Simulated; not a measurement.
# Trilayer PtTeSe: surface electronic structure

Wanted: the bands by layer, the work function or ionisation potential, and valence spectra of trilayer PtTeSe.

Method: DFT, PBEsol, plane-wave PAW, default files, scalar-relativistic, in the first sound run; inputs show where later runs differ.

Report form: the programs' logs are mostly left out.

## Step 1: The structure

The structure is trigonal, space group P3m1 (No. 156). Conventional cell: a = 3.908 Å, b = 3.908 Å, c = 5.342 Å, α = 90.00°, β = 90.00°, γ = 120.00°. Nearest to Pt lie 3 Se at 2.59 Å and 3 Te at 2.65 Å. Te has 3 Pt at 2.65 Å nearest. Se has 3 Pt at 2.59 Å nearest. Farther neighbours and most contacts between anions are not listed.

## Step 2: The crystal that the slab is cut from

The crystal itself, as given and without relaxation, is the reference for what the surface changes.

input.yaml reads:

```yaml
crystal:
  lattice:
    - [3.9076674072, 0.0, 0.0]
    - [-1.9538337036, 3.3841392442, 0.0]
    - [0.0, 0.0, 5.34241448]
  atoms:
    - { symbol: Pt, position: [0.3333333333, 0.6666666667, 0.99248566] }
    - { symbol: Te, position: [0.0, 0.0, 0.25261467] }
    - { symbol: Se, position: [0.6666666667, 0.3333333333, 0.75489867] }
kpoints:
  mp_grid: { grid: [6, 6, 4] }
scf:
  occupations: { method: fermi_dirac, width: 0.05 }
  n_extra_bands: 4
hamiltonian:
  xc: pbesol
  pseudopotentials: { kind: paw }
output:
  forces: true
  stress: true
```

The run is started by

```
> dft run input.yaml --threads 4 --pin off --max-ram 14336MiB --backend cpu --events-out ev --progress --plain --runs-dir out
```

The job ended after 1.6 s (4 threads of Arm Neoverse V2, shared host; peak memory 0.36 GiB).

This step gave:

* free energy: -24710.6926 eV
* energy at zero smearing: -24710.6892 eV
* smearing term TS: 0.006894 eV
* Fermi energy: 12.47 eV
* symmetry operations: 6
* pressure: -2.410 GPa

At -2.4 GPa the cell is away from the equilibrium volume of this level: left free, it would shrink.

## Step 3: Relaxing the atoms

System of this step: TePtSe. The cell holds 9 atoms: 3 Te, 3 Pt and 3 Se. Cell: a = 3.908 Å, b = 3.908 Å, c = 28.344 Å, α = 90.0°, β = 90.0°, γ = 120.0°. It derives from TePtSe. How the cell was made: sheets cut from a layered crystal; 3 sheets. Regions: L1, 1 atom (1 Te); L2, 1 atom (1 Pt); L3, 1 atom (1 Se); mid, 1 atom (1 Pt); rest, 5 atoms (2 Te, 2 Se and 1 Pt). Vacuum lies along c.

Levels and vacuum steps follow bond lengths, so the atoms are relaxed first. A dipole correction cancels the field between unlike faces. A dispersion term is on, which sets the spacing of the sheets.

input.yaml reads:

```yaml
crystal:
  lattice:
    - [3.907667407, 0.0, 0.0]
    - [-1.953833704, 3.384139244, 0.0]
    - [0.0, 0.0, 28.3438341253]
  atoms:
    - { symbol: Te, position: [0.0, 0.0, 0.735392186] }
    - { symbol: Pt, position: [0.333333333, 0.666666667, 0.686361522] }
    - { symbol: Se, position: [0.666666667, 0.333333333, 0.641579713] }
    - { symbol: Te, position: [0.0, 0.0, 0.546906236] }
    - { symbol: Pt, position: [0.333333333, 0.666666667, 0.497875573] }
    - { symbol: Se, position: [0.666666667, 0.333333333, 0.453093764] }
    - { symbol: Te, position: [0.0, 0.0, 0.358420287] }
    - { symbol: Pt, position: [0.333333333, 0.666666667, 0.309389624] }
    - { symbol: Se, position: [0.666666667, 0.333333333, 0.264607814] }
kpoints:
  mp_grid: { grid: [12, 12, 1] }
scf:
  occupations: { method: fermi_dirac, width: 0.05 }
  n_extra_bands: 9
hamiltonian:
  xc: pbesol
  pseudopotentials: { kind: paw }
  dispersion: d3bj
output:
  forces: true
  write_potential: true
  volumetric_format: []
efield:
  axis: 3
  dipole_correction: true
relax:
  f_tol: 0.03
  max_steps: 45
```

Wall time 94 s (4 threads); peak memory 1.2 GiB; 6.2 min of CPU time.

Step by step:

| step | energy less that of the first step (eV) | largest force component (eV/Å) |
| --- | --- | --- |
| 1 | 0.0000 | 0.3490 |
| 2 | -0.1149 | 0.7531 |
| 3 | -0.2601 | 0.2026 |
| 4 | -0.3605 | 0.1373 |
| 5 | -0.3874 | 0.0700 |
| 6 | -0.3879 | 0.0081 |
| 7 | -0.3879 | 0.0081 |

Forces are held to the 6 operations that the run works with; a distortion that breaks them can't arise in this run.

The atoms that moved most (Å):

| atom | dx | dy | dz | length |
| --- | --- | --- | --- | --- |
| Se9 | 0.000 | 0.000 | 0.638 | 0.638 |
| Te1 | 0.000 | 0.000 | -0.616 | 0.616 |
| Pt2 | 0.000 | 0.000 | -0.611 | 0.611 |
| Pt8 | 0.000 | 0.000 | 0.603 | 0.603 |
| Se3 | 0.000 | 0.000 | -0.556 | 0.556 |
| Te7 | 0.000 | 0.000 | 0.544 | 0.544 |
| Se6 | 0.000 | 0.000 | 0.048 | 0.048 |
| Te4 | 0.000 | 0.000 | -0.041 | 0.041 |

Final coordinates:

```cif
data_structure
_symmetry_space_group_name_H-M 'P 1'
_symmetry_Int_Tables_number 1
_cell_length_a 3.9077
_cell_length_b 3.9077
_cell_length_c 28.3438
_cell_angle_alpha 90.000
_cell_angle_beta 90.000
_cell_angle_gamma 120.000
_cell_volume 374.82
loop_
_atom_site_label
_atom_site_type_symbol
_atom_site_fract_x
_atom_site_fract_y
_atom_site_fract_z
_atom_site_occupancy
Te1 Te 0.00000 0.00000 0.71366 1
Pt2 Pt 0.33333 0.66667 0.66481 1
Se3 Se 0.66667 0.33333 0.62197 1
Te4 Te 0.00000 0.00000 0.54547 1
Pt5 Pt 0.33333 0.66667 0.49756 1
Se6 Se 0.66667 0.33333 0.45479 1
Te7 Te 0.00000 0.00000 0.37760 1
Pt8 Pt 0.33333 0.66667 0.33067 1
Se9 Se 0.66667 0.33333 0.28712 1
```

Numbers from this step:

```yaml
free_energy: -74135.6109 eV
energy_at_zero_smearing: -74135.5992 eV
smearing_term_ts: 0.02344 eV
fermi_energy: 4.995 eV
work_function_upper_face: 4.207 eV
work_function_lower_face: 5.181 eV
```

Moves this large partly reflect the lattice, which isn't this functional's own: the parent crystal stands at -2.4 GPa.

## Step 4: Layer-resolved bands, DOS and potential

This is the main run. States are solved along the surface zone's path and weighed by where they lie along the normal, since photoemission sees the top layers.

input.yaml reads:

```yaml
crystal:
  lattice:
    - [3.907667407, 3.0e-10, 0.0]
    - [-1.9538337037, 3.3841392439, 0.0]
    - [0.0, 0.0, 28.3438341253]
  atoms:
    - { symbol: Te, position: [0.0, 0.0, 0.7136556502] }
    - { symbol: Pt, position: [0.3333333333, 0.6666666667, 0.6648052992] }
    - { symbol: Se, position: [0.6666666667, 0.3333333333, 0.6219726448] }
    - { symbol: Te, position: [0.0, 0.0, 0.5454676371] }
    - { symbol: Pt, position: [0.3333333333, 0.6666666667, 0.4975552201] }
    - { symbol: Se, position: [0.6666666667, 0.3333333333, 0.4547878769] }
    - { symbol: Te, position: [0.0, 0.0, 0.3775978571] }
    - { symbol: Pt, position: [0.3333333333, 0.6666666667, 0.3306665243] }
    - { symbol: Se, position: [0.6666666667, 0.3333333333, 0.2871180094] }
kpoints:
  mp_grid: { grid: [12, 12, 1] }
scf:
  occupations: { method: fermi_dirac, width: 0.05 }
  n_extra_bands: 12
hamiltonian:
  xc: pbesol
  pseudopotentials: { kind: paw }
output:
  forces: true
  write_potential: true
  volumetric_format: []
  dos:
    projected: true
    de: 0.05
    e_range: [-30, 12]
    method: { smearing: { sigma: 0.15, scheme: gaussian } }
  eigenstates:
    kpoints:
      - [0.33333333, 0.33333333, 0.0]
      - [0.31666667, 0.31666667, 0.0]
      - [0.3, 0.3, 0.0]
      - [0.28333333, 0.28333333, 0.0]
      - [0.26666667, 0.26666667, 0.0]
      - [0.25, 0.25, 0.0]
      # [... 40 more points ...]
      - [0.36666667, 0.26666667, 0.0]
      - [0.35, 0.3, 0.0]
    e_range: [-8.0, 4.0]
    unfold:
      supercell_matrix: [[1, 0, 0], [0, 1, 0], [0, 0, 1]]
      layers:
        axis: 3
        edges: [0.145994, 0.356165, 0.43012, 0.570654, 0.643389, 0.854779]
efield:
  axis: 3
  dipole_correction: true
```

The job ended after 72 s (4 threads; peak memory 1.7 GiB).

This step gave:

- free energy: -74131.8552 eV
- energy at zero smearing: -74131.8435 eV
- zero of energy: Fermi level
- share of occupied states in no projected shell: 0.0111 of the occupied states in the window
- DOS at the Fermi level: 2.955 states/eV/cell

A(k,E), total over k along the path and E. Zero: Fermi level.

Ten even steps from '0' (0.2 eV⁻¹) to '9' (12.3 eV⁻¹), each cell a mean:
```
111111222222222111111111121111
111111013332112321111223211111
111211221122222321111111121111
111123211111110122111222221111
001110111120001111111000001100
110000112111111111110000000011
000011122233333332101100000000
001111323333433233311011111100
221123344433333444322110122222
443333322111111112343211111234
344332210133333210134433223543
223443222210001232224666554322
234433321112221112334589986432
642222234566666543344443444456
665433345310001344433332333356
113444332111111122222222234321
122344432110001123433233333321
233324444444444445544333322332
432333223455555432232111111234
334432222211111222222210001233
111000000000000000011122222211
000000000000000000000011110000
```
Columns: k along the path (Å⁻¹) from 0 to 2.54; rows upwards: E (eV) from -7.7 to 2.13.

A(k,E), top over k along the path and E. Zero: Fermi level.

Ten even steps from '0' (0.04 eV⁻¹) to '9' (3.74 eV⁻¹), each cell a mean:
```
000000110112331100000000111000
110000002232122211111122101111
011210111112223321111111221000
111123211210000122111222222111
001210111110001000111000001210
221000011100000101100000000012
000000011000100011000000000000
000011212222222222110000000000
111112344322122344311100011111
332223321111111112342100011233
443332100023332000123311233444
112331002210001221013565433211
124444331000000012333479975321
431111112467776432233433333344
765322345421011343332211133467
113454321100000112111333344321
001223321100000112343222212200
343334443222222234543322222233
321122224566666543221111111123
222221111111111111111100000122
000000000000000000001111122210
000000000000000000000001100000
```
Columns: k along the path (Å⁻¹) from 0 to 2.54; rows upwards: E (eV) from -7.7 to 2.13.

A(k,E), middle over k along the path and E. Zero: Fermi level.

Ten even steps from '0' (0.06 eV⁻¹) to '9' (4.49 eV⁻¹), each cell a mean:
```
111112221221111011111000121111
000010013221112210000111100000
000000111112222221000100111100
111122100111110012111222211111
000100110110001100111000001100
000000012101011100110000000000
000000011001111111000100000000
000001211222222112200001111000
111113233333433443211000011111
332332232111111113332100000123
333222210023332100133221123443
113332112310001221123543343211
234443331000000012333579975422
431122222467776432234444433445
654322235421011344433222221246
012333332111111121111100012210
001223331100000122221122234200
122223222211111223444333321231
432232223456665432222211122234
333443333321112233221100001133
222100000000000000011111112322
000000000000000000000122211000
```
Columns: k along the path (Å⁻¹) from 0 to 2.54; rows upwards: E (eV) from -7.7 to 2.13.

A(k,E), bottom over k along the path and E. Zero: Fermi level.

Values in eV⁻¹, 12 rows by 16 columns, each cell a mean:
```
0.63 0.53 0.57 0.47 0.76 0.88 0.62 0.76 0.66 0.59 0.64 0.77 0.93 0.94 0.66 0.63
0.61 0.72 0.72 0.80 0.55 0.42 0.38 0.38 0.56 0.51 0.54 0.47 0.34 0.41 0.57 0.60
0.22 0.20 0.21 0.35 0.47 0.43 0.21 0.34 0.39 0.43 0.30 0.13 0.08 0.12 0.21 0.23
0.11 0.32 0.56 0.88 1.41 1.44 1.47 1.43 1.52 1.12 0.42 0.31 0.21 0.11 0.10 0.10
1.11 0.82 0.93 1.15 0.80 0.68 0.86 0.77 0.69 1.10 1.20 0.55 0.41 0.77 1.09 1.12
1.18 1.29 1.03 0.54 0.39 0.63 0.49 0.57 0.56 0.39 0.94 1.43 1.28 0.92 1.03 1.16
1.16 1.37 1.25 0.97 0.68 0.47 0.81 0.63 0.48 0.83 1.06 1.87 2.63 2.45 1.57 1.15
2.00 1.56 1.38 1.38 1.67 1.60 1.26 1.43 1.69 1.49 1.43 1.27 1.07 1.26 1.59 2.01
0.71 1.10 1.28 1.25 0.80 0.51 0.47 0.48 0.62 1.00 1.16 1.11 1.07 1.14 1.24 0.76
1.23 1.00 1.13 1.42 1.69 1.95 2.07 2.02 1.82 1.62 1.25 0.84 0.74 0.76 0.84 1.21
0.63 0.67 0.54 0.39 0.40 0.39 0.34 0.37 0.40 0.39 0.50 0.55 0.33 0.41 0.57 0.62
0.08 0.06 0.05 0.04 0.05 0.05 0.06 0.05 0.05 0.05 0.08 0.19 0.39 0.32 0.14 0.08
```
Columns: k along the path (Å⁻¹) from 0 to 2.54; rows upwards: E (eV) from -7.7 to 2.13.

Peaks of A(k,E) at the labelled points: for each region the eleven nearest the zero at most, each over 6 % of that point's highest, and the highest may be left out; weight and spread sum the levels within three half widths or 0.3 eV, so near peaks share levels. Peaks of the spectral function, the first 40 of 109 rows:

| point | weight on | E (eV) | A (1/eV) | weight near the peak | rms spread of levels (eV) |
| --- | --- | --- | --- | --- | --- |
| K | total | -2.88 | 4.41 | 2 | 0.143 |
| K | total | -2.56 | 6.723 | 2 | 0.04 |
| K | total | -2.2 | 8.47 | 3 | 0.065 |
| K | total | -1.82 | 4.992 | 3 | 0.18 |
| K | total | -1.66 | 4.527 | 2 | 0.091 |
| K | total | -0.3 | 3.366 | 1 | 0 |
| K | total | 0.56 | 3.654 | 2 | 0.152 |
| K | total | 0.86 | 3.673 | 1 | 0 |
| K | total | 1.48 | 3.484 | 1 | 0 |
| K | total | 2.02 | 3.486 | 1 | 0 |
| K | top | -3.34 | 0.469 | 0.056 | 0 |
| K | top | -2.88 | 1.05 | 0.542 | 0.14 |
| K | top | -2.56 | 2.206 | 0.69 | 0.039 |
| K | top | -2.22 | 2.509 | 0.754 | 0.042 |
| K | top | -1.82 | 1.078 | 0.36 | 0.12 |
| K | top | -0.3 | 1.876 | 0.579 | 0 |
| K | top | 0.56 | 0.597 | 0.372 | 0.149 |
| K | top | 0.86 | 0.807 | 0.223 | 0 |
| K | top | 1.48 | 0.999 | 0.298 | 0 |
| K | top | 2.02 | 0.327 | 0.08 | 0 |
| K | middle | -3.32 | 0.947 | 0.197 | 0 |
| K | middle | -2.56 | 2.762 | 0.898 | 0.039 |
| K | middle | -2.2 | 2.268 | 0.857 | 0.07 |
| K | middle | -1.82 | 1.365 | 0.817 | 0.168 |
| K | middle | -0.3 | 0.769 | 0.224 | 0 |
| K | middle | 0.56 | 1.259 | 0.639 | 0.151 |
| K | middle | 0.86 | 1.048 | 0.283 | 0 |
| K | middle | 1.48 | 0.388 | 0.09 | 0 |
| K | middle | 2.02 | 1.296 | 0.38 | 0 |
| K | bottom | -4.02 | 4.566 | 1.943 | 0.134 |
| K | bottom | -3.32 | 2.118 | 0.589 | 0 |
| K | bottom | -2.88 | 1.277 | 0.408 | 0.118 |
| K | bottom | -2.58 | 0.752 | 0.141 | 0.038 |
| K | bottom | -2.2 | 2.143 | 0.763 | 0.063 |
| K | bottom | -1.64 | 2.763 | 1.023 | 0.078 |
| K | bottom | 0.56 | 1.191 | 0.593 | 0.15 |
| K | bottom | 0.86 | 0.968 | 0.255 | 0 |
| K | bottom | 1.48 | 1.238 | 0.364 | 0 |
| K | bottom | 2.02 | 0.983 | 0.284 | 0 |
| Γ | total | -3.66 | 8.207 | 6 | 0.125 |

The DOS has structure finer than the step of the table below, so its rows give means over 1 eV, whole bins alone (the curve runs from -17.1 to 4.33 eV). Peaks (eV: height): total -12.0: 10.6, -5.6: 11.7, -4.1: 14.3, -3.4: 12.4; Pt 5d -5.6: 6.08, -4.1: 9.85, -3.5: 9.77, 1.0: 1.61; Se 4p -6.6: 2.29, -5.6: 2.61, -4.2: 2.18, -1.7: 3.14; Te 5p -6.6: 2.34, -1.7: 2.60, 1.0: 2.41, 1.8: 2.49; Te 5s -12.0: 8.00.

* holds the states left over by the projection beside any projected weight of its own. Table of DOS by E, zero at the Fermi level; means over each step; 7 of 9 lines; values in states/eV/cell:

| E (eV) | total | Pt 5d | Se 4p | Te 5p | Te 5s | Pt 6s | Se 4s |
| --- | --- | --- | --- | --- | --- | --- | --- |
| -16 | 5.7e-4 | 0 | 0 | 8.9e-6 | 1.1e-4 | 1.7e-4 | 2.8e-4 |
| -15 | 0.960 | 0.0102 | 0.0103 | 0.0376 | 0.140 | 0.200 | 0.561 |
| -14 | 3.65 | 0.158 | 0.0377 | 0.144 | 0.217 | 0.297 | 2.79 |
| -13 | 1.87 | 0.0938 | 0.0466 | 0.0353 | 0.368 | 0.115 | 1.20 |
| -12 | 5.44 | 0.466 | 0.162 | 0.0642 | 4.02 | 0.179 | 0.522 |
| -11 | 0.0810 | 0.00331 | 0.00146 | 6.2e-4 | 0.0484 | 0.00151 | 0.0252 |
| -10 | 0 | 0 | 0 | 0 | 0 | 0 | 0 |
| -9 | 0 | 0 | 0 | 0 | 0 | 0 | 0 |
| -8 | 0.0684 | 0.0130 | 0.0207 | 0.0218 | 8.1e-4 | 0.0112 | 5.2e-4 |
| -7 | 4.13 | 0.978 | 1.26 | 1.27 | 0.0655 | 0.480 | 0.0455 |
| -6 | 8.79 | 4.03 | 2.22 | 2.00 | 0.109 | 0.282 | 0.0754 |
| -5 | 8.03 | 4.15 | 1.62 | 1.57 | 0.173 | 0.272 | 0.139 |
| -4 | 10.6 | 7.34 | 1.46 | 1.20 | 0.142 | 0.202 | 0.125 |
| -3 | 9.52 | 5.98 | 1.39 | 1.45 | 0.152 | 0.325 | 0.0908 |
| -2 | 7.57 | 2.47 | 2.48 | 2.21 | 0.0978 | 0.0631 | 0.0639 |
| -1 | 4.39 | 0.747 | 1.90 | 1.48 | 0.0538 | 0.0296 | 0.0328 |
| 0 | 2.75 | 0.708 | 0.802 | 0.984 | 0.0664 | 0.0262 | 0.0696 |
| 1 | 5.19 | 1.33 | 1.45 | 1.93 | 0.0997 | 0.0768 | 0.0768 |
| 2 | 4.82 | 1.02 | 1.52 | 1.93 | 0.0388 | 0.0679 | 0.0323 |
| 3 | 0.457 | 0.0429 | 0.0866 | 0.0954 | 0.00594 | 0.0677 | 0.00466 |

This run's widths, added to any smearing of the DOS itself: Gaussian 0.15 eV, Lorentzian 0.2 eV plus 0.05 an eV of depth. The intensity by binding energy, zero at the Fermi level; values in % of the maximum within 13 eV:

| binding energy (eV) | 21.2 eV | 40.8 eV | 1486.7 eV | 5414.7 eV | 9251.7 eV |
| --- | --- | --- | --- | --- | --- |
| -1 | 2.08 | 1.13 | 1.48 | 1.50 | 1.59 |
| 0 | 16.0 | 6.61 | 8.79 | 8.60 | 9.17 |
| 1 | 44.1 | 12.0 | 23.1 | 23.0 | 24.6 |
| 2 | 80.1 | 37.2 | 49.3 | 48.2 | 49.7 |
| 3 | 85.1 | 64.5 | 75.8 | 77.4 | 79.1 |
| 4 | 92.7 | 83.5 | 93.0 | 94.5 | 95.0 |
| 5 | 74.2 | 54.1 | 61.1 | 61.8 | 64.0 |
| 6 | 87.4 | 58.5 | 63.0 | 61.0 | 62.3 |
| 7 | 40.5 | 17.3 | 24.8 | 24.9 | 27.3 |
| 8 | 6.72 | 3.53 | 4.92 | 5.17 | 5.86 |
| 9 | 2.59 | 1.68 | 2.63 | 3.07 | 3.84 |
| 10 | 1.48 | 1.27 | 2.71 | 3.62 | 5.08 |
| 11 | 0.974 | 1.95 | 6.34 | 9.51 | 14.5 |
| 12 | - | 7.04 | 27.5 | 42.6 | 66.3 |
| 13 | - | 2.28 | 13.5 | 22.0 | 34.1 |
| 14 | - | 3.20 | 18.8 | 28.4 | 42.5 |
| 15 | - | 1.21 | 7.65 | 11.5 | 17.4 |
| 16 | - | 0.464 | 2.15 | 3.20 | 4.77 |
| 17 | - | 0.287 | 1.04 | 1.50 | 2.21 |

Maxima picked by a test of local sharpness, so broad peaks and shoulders can be missing; peaks within 0.45 eV of a curve's cut are left out. Valence peaks, by row:

| photon energy (eV) | binding energy (eV) | height (% of the maximum within 13 eV) | main shell | its share (%) |
| --- | --- | --- | --- | --- |
| 21.2 | 5.75 | 93.76 | Pt 5d | 45.38 |
| 21.2 | 4.2 | 100 | Pt 5d | 62.33 |
| 21.2 | 3.4 | 98.59 | Pt 5d | 70.32 |
| 21.2 | 2.5 | 83.72 | Pt 5d | 38.57 |
| 21.2 | 1.85 | 80.77 | Te 5p | 38.81 |
| 40.8 | 11.95 | 7.134 | Pt 5d | 66.36 |
| 40.8 | 5.75 | 65.81 | Pt 5d | 93.26 |
| 40.8 | 4.2 | 88.55 | Pt 5d | 96.3 |
| 40.8 | 3.45 | 100 | Pt 5d | 97.44 |
| 40.8 | 0.15 | 7.968 | Pt 5d | 79.25 |
| 1487 | 13.95 | 18.92 | Se 4s | 74.94 |
| 1487 | 12 | 27.7 | Te 5s | 67.35 |
| 1487 | 5.65 | 72.39 | Pt 5d | 74.81 |
| 1487 | 4.15 | 95.9 | Pt 5d | 84.87 |
| 1487 | 3.4 | 100 | Pt 5d | 88.45 |
| 5415 | 13.95 | 28.64 | Se 4s | 76.83 |
| 5415 | 12 | 42.88 | Te 5s | 73.11 |
| 5415 | 5.6 | 71.96 | Pt 5d | 75 |
| 5415 | 4.1 | 96.88 | Pt 5d | 84.83 |
| 5415 | 3.4 | 100 | Pt 5d | 87.72 |
| 9252 | 13.95 | 42.88 | Se 4s | 77.59 |
| 9252 | 12 | 66.74 | Te 5s | 77.38 |
| 9252 | 5.55 | 73.67 | Pt 5d | 70.51 |
| 9252 | 4.1 | 97.55 | Pt 5d | 81.25 |
| 9252 | 3.4 | 100 | Pt 5d | 84.3 |

The planar mean, electrostatic potential oscillates, so the rows of the table below give means over windows of 1 Å about each position, cut where the curve ends. Its maxima inside the range that stand out by 2 % of the span (Å: eV): 2.8: 5.18, 10.8: -0.0107, 11.8: 0.464, 15.5: -0.125, 16.7: 0.208, 20.2: -0.0556. Its minima: 9.4: -12.2, 11.2: -2.58, 14.2: -12.4, 16.1: -2.81, 18.9: -12.3, 20.8: -2.63.

From the Fermi level. Table of planar mean, electrostatic potential by z; means over each step:

z (Å), planar mean, electrostatic potential (eV) and a bar from the least value:
```
        0        4.8 #############################
        1        5.0 ##############################
        2        5.2 ##############################
        3        5.2 ##############################
        4        5.2 ##############################
        5        5.2 ##############################
        6        5.1 ##############################
        7        3.2 ##########################
        8       -2.6 ################
        9       -9.8 ###
       10       -8.1 ######
       11       -1.4 ##################
       12       -0.8 ###################
       13       -4.7 ############
       14      -11.5 
       15       -5.3 ###########
       16       -1.6 ##################
       17       -1.5 ##################
       18       -6.6 #########
       19      -11.3 
       20       -2.9 ################
       21       -0.7 ###################
       22        3.6 ###########################
       23        4.2 ############################
       24        4.2 ############################
       25        4.2 ############################
       26        4.2 ############################
       27        4.3 ############################
       28        4.5 #############################
```

Shapes are the site's partial DOS without matrix elements, which overweights lines from ligand s bands. Table of intensity by emission energy less the core level's binding energy, zero at the Fermi level; read off at these points; values in % of the unpolarised maximum:

| emission energy less the core level's binding energy (eV) | Pt L-beta5 | Se K-beta valence | Se K-beta valence, E along x | Se K-beta valence, E along y | Se K-beta valence, E along z | Se L3-N1 |
| --- | --- | --- | --- | --- | --- | --- |
| -17.0 | 6.46 | 2.66 | 2.59 | 2.59 | 2.78 | 10.6 |
| -16.0 | 7.77 | 3.36 | 3.24 | 3.24 | 3.59 | 22.8 |
| -15.0 | 9.47 | 4.42 | 4.18 | 4.18 | 4.91 | 57.2 |
| -14.0 | 11.6 | 5.89 | 5.39 | 5.39 | 6.88 | 98.6 |
| -13.0 | 14.0 | 7.72 | 6.97 | 6.97 | 9.23 | 78.5 |
| -12.0 | 16.9 | 9.47 | 8.86 | 8.86 | 10.7 | 43.3 |
| -11.0 | 20.5 | 10.8 | 10.6 | 10.6 | 11.1 | 20.6 |
| -10.0 | 25.8 | 13.8 | 14.1 | 14.1 | 13.3 | 9.68 |
| -9.0 | 34.0 | 21.0 | 21.8 | 21.8 | 19.4 | 5.91 |
| -8.0 | 46.1 | 36.8 | 38.6 | 38.6 | 33.1 | 4.75 |
| -7.0 | 62.3 | 63.8 | 67.5 | 67.5 | 56.4 | 5.66 |
| -6.0 | 80.1 | 86.9 | 92.9 | 92.9 | 74.9 | 7.46 |
| -5.4 | 89.4 | 92.1 | 97.6 | 97.6 | 81.1 | 8.74 |
| -5.0 | 94.4 | 92.7 | 96.9 | 96.9 | 84.4 | 9.34 |
| -4.0 | 100.0 | 91.3 | 92.5 | 92.5 | 88.8 | 8.90 |
| -3.0 | 93.7 | 94.6 | 94.2 | 94.2 | 95.3 | 7.01 |
| -2.0 | 78.1 | 99.9 | 95.5 | 95.5 | 108 | 5.38 |
| -1.0 | 59.7 | 83.8 | 76.0 | 76.0 | 98.5 | 3.67 |
| 0.0 | 43.6 | 50.9 | 44.5 | 44.5 | 62.6 | 2.23 |
| 1.0 | 31.5 | 26.8 | 23.7 | 23.7 | 32.3 | 1.12 |

(Continued in part 2 of 2.)

[Logs are printed without paths, hosts, clocks, repeated set-up lines and the standing remarks that a program may print on its own settings, such as how far it seeks lower states.]

[Hosts, paths, dates, database ids (printed as entryN), source tags and the programs' standing remarks are cut or masked in the printed files.]

[Maps of the electrostatic potential energy from the program leave out the sawtooth potential of an applied field or a dipole correction, so their vacuum need not be flat; work functions include it.]
